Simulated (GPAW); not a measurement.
# A GW run on GaN (F-43m) in GPAW, with inputs changed

What do changed inputs do to GW on GaN (F-43m)?

Method: PBE and many-body steps on it, plane waves, in GPAW 26.7.0.

Most raw output is cut from this account.

## (1) Starting point

Symmetry: F-43m, No. 216, cubic system. Conventional cell: a = 4.507 Å, b = 4.507 Å, c = 4.507 Å, α = 90.00°, β = 90.00°, γ = 90.00°. Nearest to Ga lie 4 N at 1.95 Å. Nearest to N lie 4 Ga at 1.95 Å. Farther neighbours and most contacts between anions are not listed.

Structure file:

```
Ga N
1.0
     0.00000    2.25350    2.25350
     2.25350    0.00000    2.25350
     2.25350    2.25350    0.00000
Ga N
1 1
Direct
  0.00000 0.00000 0.00000
  0.75000 0.75000 0.75000
```

The cell and positions are those that the Materials Project relaxed with its own functionals (PBE, PBE+U or r2SCAN), kept fixed. This is not the form that GaN usually takes at ambient conditions.

## (2) Base

This step: GPAW 26.7.0; G0W0 on PBE, plane waves, PAW.

Now the one-shot GW correction: screening in the RPA, then the self-energy of the levels asked for.

Input file run.py:

```python
import json
import numpy as np
from gpaw.mpi import world
from gpaw.response.g0w0 import G0W0

gw = G0W0('full.gpw',
    filename='gw',
    kpts=[0],
    bands=(2, 6),
    ecut=105,
    nbands=55,
    integrate_gamma='WS',
    ppa=True)
gw.calculate()
res = {mode: {k: v for k, v in r.items() if k != 'sigma_eskwn'}
       for mode, r in gw.all_results.items()}

if world.rank == 0:
    with open('result.json', 'w') as f:
        json.dump(res, f, default=lambda x: x.tolist())
```

The run is started by

```console
$ mpirun -n 4 gpaw python run.py
```

Elapsed: 21 s, on 4 MPI ranks of Arm Neoverse V1, shared host; peak memory 1.1 GiB; 82 s of CPU time.

This step gave:

| Quantity | Value |
| --- | --- |
| G0W0 gap on the points computed | 3.136 eV |
| least direct G0W0 gap on the computed points | 3.136 eV |
| Z at the valence top | 0.7843 |
| Z at the conduction bottom | 0.8159 |
| starting gap on the mesh | 1.804 eV |
| k of the valence top | 0, 0, 0 |
| k of the conduction bottom | 0, 0, 0 |

The gap on the mesh goes from 1.80 eV to 3.14 eV, a correction of +1.33 eV.

## (3) Low response cutoff

run.py: that of step 2 with these lines changed.

```diff
@@ -9,4 +9,4 @@
     bands=(2, 6),
-    ecut=105,
-    nbands=55,
+    ecut=10,
+    nbands=86,
     integrate_gamma='WS',
```

The run is started by

```console
$ mpirun -n 4 gpaw python run.py
```

Elapsed: 30 s, on 4 MPI ranks; peak memory 0.94 GiB; 2 min of CPU time.

This step gave:

| Property | Result |
| --- | --- |
| G0W0 gap on the points computed | 3.395 eV |
| least direct G0W0 gap on the computed points | 3.395 eV |
| Z at the valence top | 0.8477 |
| Z at the conduction bottom | 0.8529 |
| starting gap on the mesh | 1.804 eV |
| k of the valence top | 0, 0, 0 |
| k of the conduction bottom | 0, 0, 0 |

## (4) More bands than the file holds

run.py: that of step 3 with these lines changed.

```diff
@@ -9,4 +9,4 @@
     bands=(2, 6),
-    ecut=10,
-    nbands=86,
+    ecut=140,
+    nbands=1050,
     integrate_gamma='WS',
```

The run is started by

```console
$ mpirun -n 4 gpaw python run.py
```

Run time: 13 s. Hardware: 4 MPI ranks; peak memory 0.86 GiB.

The run stopped with an error after 13 s.

The program's words: AssertionError: Increase GS-nbands or decrease chi0-nbands!

The fault put into this input: more bands than the file holds.

## (5) Side by side

Times are wall times on 4 MPI ranks of Arm Neoverse V1, shared host, good to a factor of about two.

```csv
run,mesh,bands,screening cutoff (eV),DFT gap (eV),gap on the mesh (eV),direct (eV),time
base,6×6×6,55,105,1.804,3.136,3.136,21 s
low response cutoff,6×6×6,86,10,1.804,3.395,3.395,30 s
```

## (6) Summary of results

| Property | Result |
| --- | --- |
| base | 3.136 eV |
| low response cutoff | 3.395 eV |
| known limits | not at the basis limit; no spin-orbit coupling |

**Reading.** Low response cutoff: +0.259 eV against base (keys changed: ecut_chi and nbands; the shift is their joint effect). Bands and cutoff are finite, so the gap is not at the basis limit. The miss can reach some tenths of an eV and take either sign; the mesh is an error of its own. These stock PAW sets were not made for GW; the filled d or f shell of Ga lies in the frozen core, which bears on start and correction. In the G0W0 runs levels were corrected at 1 k point alone, so a gap called «on the mesh» is the least over those, and an edge elsewhere would be missed. The many-body steps are scalar-relativistic: spin-orbit coupling is not in them.

[Paths, hosts, dates, memory and timing lines, banners, echoed tables and standing remarks are left out of the program output.]

[Logs are printed without paths, hosts, clocks, repeated set-up lines and the standing remarks that a program may print on its own settings, such as how far it seeks lower states.]

[Runs of the session that timed out or met a known fault of the program may be left out.]

[Hosts, paths, dates, database ids (printed as entryN), source tags and the programs' standing remarks are cut or masked in the printed files.]
